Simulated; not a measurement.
# H_i (10-fold void) in C (Fd-3m), charge 0

Aim: the structure, spin and electronic states of H_i (10-fold void) in C (Fd-3m) with charge 0. The model is a cell of 128 host atoms with 1 H put in.

Method: plane-wave PAW DFT, PBEsol and HSE06; relaxation and single points of a defect supercell.

This is a report of a sequence of runs, with most program output left out.

In doubt: a hybrid run on one k-point (steps 3, 4), which bears on gaps, levels and energies.

## (1) Set-up

The cell holds 129 atoms: 128 C and 1 H. Cell: a = 10.052 Å, b = 10.052 Å, c = 10.052 Å, α = 60.0°, β = 60.0°, γ = 60.0°. It derives from C (space group Fd-3m). Nearest the centre at fractional (0.188, 0.688, 0.688): H129 at 0.00 Å, C61 at 1.54 Å, C55 at 1.54 Å, C31 at 1.54 Å, C63 at 1.54 Å, C54 at 1.78 Å, C56 at 1.78 Å, C62 at 1.78 Å.

Screening for the image-charge correction: ε∞ = 5.87, ε0 = 5.87, from a response run on this crystal (DFPT, PBEsol) at that run's own cell.

The cell's shortest repeat is 10.1 Å.

The run is spin-polarised, with the moment locked to 1 μB.

## (2) Relaxing the atoms, PBEsol

Random displacements of about 0.05 Å break the site symmetry at the start, so that the relaxation can reach a distorted minimum if there is one. Forces are taken at one point at (¼, ¼, ¼). The electron count is odd, so at least one spin is unpaired; this run locks the moment at 1 μB.

Input file q0_M1.relax/input.yaml:

```yaml
crystal:
  lattice:
    - [0.0, 1.77688093, 1.77688093]
    - [1.77688093, 0.0, 1.77688093]
    - [1.77688093, 1.77688093, 0.0]
  atoms:
    - { symbol: C, position: [0.0, 0.0, 0.0] }
    - { symbol: C, position: [0.25, 0.25, 0.25] }
  supercell: [4, 4, 4]
  defects: [{ interstitial: { symbol: H, position: [0.1875, 0.6875, 0.6875] } }]
basis:
  ecutwfc: 420
  xc_grid: 2
hamiltonian:
  xc: pbesol
  pseudopotentials: { kind: paw, paw: { folder: soft_1 }, xc_functional: pbe }
kpoints:
  mp_grid: { grid: [1, 1, 1], shift: [0.25, 0.25, 0.25] }
magnetization:
  spin_polarized: true
  initial_magnetization: 1
  spin_locking: { lock_magnetization: hard }
scf:
  occupations: { method: fixed }
  max_iter: 100
output:
  forces: true
  charged_corrections:
    epsilon: 5.87
    static_epsilon: 5.87
    defect_position: [0.1875, 0.6875, 0.6875]
relax:
  f_tol: 0.02
  max_steps: 60
  random_displacement: { amplitude: 0.05, seed: 18 }
checkpoint:
  write: "../q0_M1.relax.run"
  compress: false
  write_wavefunctions: true
  write_every: 100000
```

On the command line:

```sh
dft run input.yaml --threads 8 --pin off --max-ram 18841MiB --backend cpu --events-out ev --progress --plain --runs-dir out
```

Elapsed: 85 s, on 8 threads of Arm Neoverse V2, shared host; peak memory 3.4 GiB.

Step by step:

| step | energy less that of the first step (eV) | largest force component (eV/Å) |
| --- | --- | --- |
| 1 | 0.0000 | 3.2615 |
| 2 | -6.3004 | 1.6252 |
| 3 | -7.7394 | 0.0863 |
| 4 | -7.7411 | 0.0593 |
| 5 | -7.7415 | 0.0513 |
| 6 | -7.7417 | 0.0089 |
| 7 | -7.7417 | 0.0090 |

The atoms that moved most (Å, from the sites as typed, ahead of the random displacement, the mean shift of all atoms taken out):

| atom | dx | dy | dz | length |
| --- | --- | --- | --- | --- |
| C56 | 0.000 | 0.028 | 0.000 | 0.028 |
| C62 | 0.000 | 0.000 | 0.028 | 0.028 |
| C32 | 0.028 | 0.000 | 0.000 | 0.028 |
| C24 | 0.001 | 0.001 | -0.026 | 0.026 |
| C30 | 0.001 | -0.026 | 0.001 | 0.026 |
| C54 | -0.026 | 0.001 | 0.001 | 0.026 |
| C60 | -0.009 | -0.009 | 0.012 | 0.017 |
| C128 | 0.012 | -0.009 | -0.009 | 0.017 |

The largest force component ends at 0.0090 eV/Å, within the tolerance of 0.02 eV/Å. The energy fell by 7.74 eV, counted from the randomly displaced start.

Neighbours of H129 at the end:

| atom | distance (Å) |
| --- | --- |
| C31 | 1.544 |
| C55 | 1.544 |
| C61 | 1.544 |
| C63 | 1.551 |
| C24 | 1.799 |
| C30 | 1.799 |
| C54 | 1.800 |
| C32 | 1.808 |
| C56 | 1.808 |
| C62 | 1.808 |

## (3) Geometry, HSE06

A change of functional changes the forces, most of all where a carrier localises, so the structure is relaxed again under HSE06.

Input file q0_M1.hrelax/input.yaml:

```yaml
crystal:
  checkpoint: "../q0_M1.relax.run"
  host: checkpoint
basis:
  ecutwfc: 420
  xc_grid: 2
hamiltonian:
  xc: hse06
  pseudopotentials: { kind: paw, paw: { folder: soft_1 } }
kpoints:
  mp_grid: { grid: [1, 1, 1], shift: [0.25, 0.25, 0.25] }
magnetization:
  spin_polarized: true
  initial_magnetization: 1
  spin_locking: { lock_magnetization: hard }
scf:
  occupations: { method: fixed }
  max_iter: 100
output:
  forces: true
  charged_corrections:
    epsilon: 5.87
    static_epsilon: 5.87
    defect_position: [0.1875, 0.6875, 0.6875]
relax:
  f_tol: 0.03
  max_steps: 40
  escape_saddle: false
checkpoint:
  read: "../q0_M1.relax.run"
  write: "../q0_M1.hrelax.run"
  compress: false
  write_wavefunctions: true
  write_every: 100000
```

Elapsed: 14 min, on 8 threads; peak memory 5.1 GiB.

No atom moved by 0.005 Å in the relaxation.

The largest force component ends at 0.0027 eV/Å, within the tolerance of 0.03 eV/Å. The energy fell by 0.00 eV.

Neighbours of H129 at the end:

| atom | distance (Å) |
| --- | --- |
| C31 | 1.546 |
| C55 | 1.546 |
| C61 | 1.547 |
| C63 | 1.554 |
| C24 | 1.799 |
| C30 | 1.800 |
| C54 | 1.800 |
| C32 | 1.808 |
| C56 | 1.808 |
| C62 | 1.808 |

## (4) Single point on the relaxed structure

This run also reports how far each state near the gap is spread, and the spin density at the nuclei.

Input file q0_M1.hybq/input.yaml:

```yaml
crystal:
  checkpoint: "../q0_M1.hrelax.run"
  host: checkpoint
basis:
  ecutwfc: 420
  xc_grid: 2
hamiltonian:
  xc: hse06
  pseudopotentials: { kind: paw, paw: { folder: soft_1 } }
kpoints:
  mp_grid: { grid: [1, 1, 1], shift: [0.25, 0.25, 0.25] }
magnetization:
  spin_polarized: true
  initial_magnetization: 1
  spin_locking: { lock_magnetization: hard }
scf:
  occupations: { method: fixed }
  max_iter: 100
output:
  forces: true
  charged_corrections:
    epsilon: 5.87
    static_epsilon: 5.87
    defect_position: [0.1875, 0.6875, 0.6875]
  eigenvalues: true
  eigenstates: { localisation: true }
  populations: true
  efg: {}
  write_density: true
  write_potential: true
  volumetric_format: npy
checkpoint:
  read: "../q0_M1.hrelax.run"
  write: "../q0_M1.hybq.run"
  compress: false
  write_wavefunctions: false
  write_every: 100000
```

Wall time 3.9 min (8 threads); peak memory 4.5 GiB.

States next to the filling edge at the first k-point, on the run's own zero (eigenstates.tsv). The participation number counts the atoms that a state is spread over, of 129; bands count from 0.

| spin | band | energy (eV) | occupation | participation | largest share on | share |
| --- | --- | --- | --- | --- | --- | --- |
| down | 250 | 11.326 | 1.00 | 98.4 | C4 | 0.02 |
| down | 251 | 11.613 | 1.00 | 128.2 | C34 | 0.01 |
| down | 252 | 11.613 | 1.00 | 128.2 | C72 | 0.01 |
| down | 253 | 12.185 | 1.00 | 128.2 | C63 | 0.01 |
| down | 254 | 12.708 | 1.00 | 128.2 | C61 | 0.01 |
| down | 255 | 12.708 | 1.00 | 128.2 | C31 | 0.01 |
| down | 256 | 17.527 | 0.00 | 11.0 | H129 | 0.28 |
| down | 257 | 18.817 | 0.00 | 127.9 | C24 | 0.01 |
| down | 258 | 18.817 | 0.00 | 127.9 | C54 | 0.01 |
| down | 259 | 18.832 | 0.00 | 124.2 | C63 | 0.01 |
| down | 260 | 18.865 | 0.00 | 123.1 | C31 | 0.01 |
| up | 251 | 11.604 | 1.00 | 128.2 | C67 | 0.01 |
| up | 252 | 11.604 | 1.00 | 128.2 | C97 | 0.01 |
| up | 253 | 12.175 | 1.00 | 128.1 | C65 | 0.01 |
| up | 254 | 12.700 | 1.00 | 128.2 | C71 | 0.01 |
| up | 255 | 12.700 | 1.00 | 128.2 | C33 | 0.01 |
| up | 256 | 14.903 | 1.00 | 6.6 | H129 | 0.37 |
| up | 257 | 18.806 | 0.00 | 127.9 | C24 | 0.01 |
| up | 258 | 18.806 | 0.00 | 127.9 | C54 | 0.01 |
| up | 259 | 18.821 | 0.00 | 124.4 | C63 | 0.01 |
| up | 260 | 18.856 | 0.00 | 123.2 | C31 | 0.01 |
| up | 261 | 18.856 | 0.00 | 123.2 | C61 | 0.01 |

Under HSE06 at one point at (¼, ¼, ¼), the highest filled state is spin up, spread over 7 of 129 atoms, and the lowest empty one, 2.62 eV above it, is spin down, spread over 11 of 129 atoms.

Löwdin populations of the atoms near the centre, and their excess over far atoms of the same element, which can also hold differences between inequivalent host sites (the log counts sites from 0):

| atom | distance from the centre (Å) | electrons | excess |
| --- | --- | --- | --- |
| H129 | 0.01 | 0.843 | - |
| C63 | 1.54 | 4.007 | 0.021 |
| C31 | 1.54 | 4.009 | 0.023 |
| C55 | 1.55 | 4.009 | 0.023 |
| C61 | 1.56 | 4.009 | 0.023 |
| C32 | 1.80 | 3.989 | 0.003 |
| C56 | 1.80 | 3.989 | 0.003 |
| C24 | 1.80 | 3.988 | 0.002 |

The largest moments in the atoms' spheres: H129 0.40, C128 0.03, C48 0.03, C60 0.03, C64 0.02, C32 0.02 μB.

Contact couplings A = (2/3) μ0 ge μB gN μN ρs / (2S h), for each element's most abundant magnetic isotope:

| atom | isotope | distance from the centre (Å) | contact spin density (e/Å³) | A (MHz) |
| --- | --- | --- | --- | --- |
| H129 | 1H | 0.01 | 2.07 | 1372.0 |
| C32 | 13C | 1.80 | 0.429 | 71.4 |
| C56 | 13C | 1.80 | 0.429 | 71.4 |
| C62 | 13C | 1.81 | 0.429 | 71.4 |
| C24 | 13C | 1.80 | 0.427 | 71.2 |
| C30 | 13C | 1.81 | 0.427 | 71.2 |
| C54 | 13C | 1.81 | 0.427 | 71.2 |
| C128 | 13C | 3.09 | 0.375 | 62.5 |
| C48 | 13C | 3.10 | 0.375 | 62.5 |
| C60 | 13C | 3.10 | 0.375 | 62.5 |

Spin density in the ac plane at fractional y = 0.688, through the centre, with atoms of H within 0.45 Å of it.

Ten even steps from '_' (0.0 e/Å³) to '@' (1.1 e/Å³), each cell a mean:
```
________________________________________________________
________________________________________________________
________________________________________________________
________________________________________________________
________________________________________________________
________..______________________________________________
______..==++..__________________________________________
________--@@++..________________________________________
__________::::..________________________________________
________________________________________________________
________________________________________________________
________________________________________________________
________________________________________________________
________________________________________________________
________________________________________________________
________________________________________________________
________________________________________________________
________________________________________________________
________________________________________________________
________________________________________________________
________________________________________________________
________________________________________________________
________________________________________________________
________________________________________________________
```
Columns run along a (10.1 Å), rows up along c (10.1 Å). Atoms in or near the plane, at fractional coordinates: H at (0.19, 0.69).

Valence density in the ac plane at fractional y = 0.688, through the centre, with atoms of H within 0.45 Å of it. It is the smooth field of the valence electrons, not physical close to the nuclei.

Values in e/Å³, 13 rows by 16 columns, each cell a mean:
```
0.6 0.6 0.2 0.2 0.6 0.6 0.2 0.2 0.6 0.6 0.2 0.2 0.6 0.6 0.2 0.2
0.3 0.3 0.2 0.3 0.3 0.3 0.2 0.3 0.3 0.3 0.2 0.3 0.3 0.3 0.2 0.3
1.2 0.5 0.3 0.8 1.2 0.5 0.3 0.8 1.2 0.5 0.3 0.8 1.2 0.5 0.3 0.8
0.9 0.7 0.7 0.8 0.9 0.7 0.2 0.3 0.9 0.7 0.2 0.3 0.9 0.7 0.2 0.3
0.2 0.3 0.4 0.8 0.4 0.3 0.2 0.2 0.3 0.3 0.2 0.2 0.3 0.3 0.2 0.2
1.0 0.4 0.3 0.7 1.0 0.4 0.3 0.7 0.9 0.4 0.3 0.7 1.0 0.4 0.3 0.7
1.2 0.7 0.2 0.4 1.2 0.7 0.2 0.4 1.2 0.7 0.2 0.4 1.2 0.7 0.2 0.4
0.3 0.4 0.2 0.1 0.3 0.4 0.2 0.1 0.3 0.4 0.2 0.1 0.3 0.4 0.2 0.1
0.7 0.3 0.3 0.6 0.7 0.3 0.3 0.6 0.7 0.3 0.3 0.6 0.7 0.3 0.3 0.6
1.4 0.7 0.2 0.6 1.4 0.7 0.2 0.6 1.4 0.7 0.2 0.6 1.4 0.7 0.2 0.6
0.4 0.5 0.2 0.1 0.4 0.5 0.2 0.1 0.4 0.5 0.2 0.1 0.4 0.5 0.2 0.1
0.4 0.3 0.3 0.4 0.4 0.3 0.3 0.4 0.4 0.3 0.3 0.4 0.4 0.3 0.3 0.4
1.4 0.6 0.3 0.7 1.4 0.6 0.2 0.7 1.4 0.6 0.2 0.7 1.4 0.6 0.2 0.7
```
Columns run along a (10.1 Å), rows up along c (10.1 Å). Atoms in or near the plane, at fractional coordinates: H at (0.19, 0.69).

Electrostatic potential energy in the ac plane at fractional y = 0.688, through the centre, with atoms of H within 0.45 Å of it. With pseudopotentials it is smooth inside the atoms' cores, unlike the true potential.

Values in eV, 13 rows by 16 columns, each cell a mean:
```
  7   8  14  13   7   8  14  13   6   8  14  13   7   8  14  14
 13  13  13  12  13  13  13  12  13  13  13  12  13  13  13  12
 -7   9  12   4  -7   9  13   4  -7   9  13   4  -7   9  13   4
  0   5   1   0  -1   6  14  12   0   6  14  12   0   6  14  12
 13  13   9  -1  11  13  14  14  13  13  14  14  13  13  14  14
  0  11  13   5   0  11  13   6   0  11  13   5   0  11  13   5
 -7   5  14  10  -7   5  14  10  -6   4  14   9  -6   4  14  10
 13  12  14  14  13  12  14  14  13  12  14  14  13  12  14  14
  6  12  13   8   6  12  13   8   6  12  13   8   6  12  13   8
-12   5  14   7 -11   5  14   7 -11   5  14   7 -11   5  14   7
 11  10  14  14  11  10  14  14  11  10  14  14  11  10  14  14
 11  13  13  10  11  13  13  10  11  13  13  10  11  13  13  10
-12   7  13   5 -12   7  13   4 -12   7  13   4 -12   7  13   5
```
Columns run along a (10.1 Å; values clipped at the 3rd and 97th percentile), rows up along c (10.1 Å). Atoms in or near the plane, at fractional coordinates: H at (0.19, 0.69).

From the caveats of place-levels on the HSE06 run of this state at one point at (¼, ¼, ¼), each cut to its opening words:

- charge 0 (1 μB): flagged: stability check not made

## (5) Results

```yaml
charge: 0
total_moment: 1.00 μB, locked in the input
energy_gained_in_the_first_finished_relaxation_of_this_state_as_set_up: 7.74 eV, from the start as set up
largest_displacement_from_the_places_given_at_the_start_hse06: 0.03 Å, counted against the far atoms
neighbours_of_h129_hse06: C 1.55, C 1.55, C 1.55, C 1.55, C 1.80, C 1.80, C 1.80, C 1.81, C 1.81, C 1.81 Å
highest_filled_state_at_the_first_k_point: spin up, spread over 7 of 129 atoms
lowest_empty_state_at_the_first_k_point: 2.62 eV above it, spin down, spread over 11 of 129 atoms
largest_moment_in_an_atom_s_sphere: 0.40 μB on H129, 0.0 Å from the centre
largest_contact_hyperfine_coupling: 1372 MHz (1H, H129)
```

At charge 0 the cell relaxes by 7.74 eV from its start (a figure that depends in part on that start) in its first finished relaxation; after the last one (HSE06) atoms stand up to 0.03 Å from the places given at the start; at the first k-point the highest filled state is spread over 7 of 129 atoms and the lowest empty one lies 2.62 eV above it. place-levels (HSE06) holds charge 0 at 1 μB, and puts (+1/0) at 2.69 eV and (0/−1) at 4.29 eV above the valence top, with a gap of 5.29 eV. The energy fell by 7.742 eV from the randomly displaced start; against the sites as typed, C56 ends farthest off, by 0.03 Å, once the mean shift is taken out. Limits: one k-point off the zone centre stands for the whole zone.

[Logs are printed without paths, hosts, clocks, repeated set-up lines and the standing remarks that a program may print on its own settings, such as how far it seeks lower states.]

[Hosts, paths, dates, database ids (printed as entryN), source tags and the programs' standing remarks are cut or masked in the printed files.]

[A defect's name tells the site on which it was built; relaxed atoms can leave that site.]

[For some hosts the program warned that the k-mesh of the response run may be too coarse for force constants and the static dielectric constant; such warnings are not shown here.]
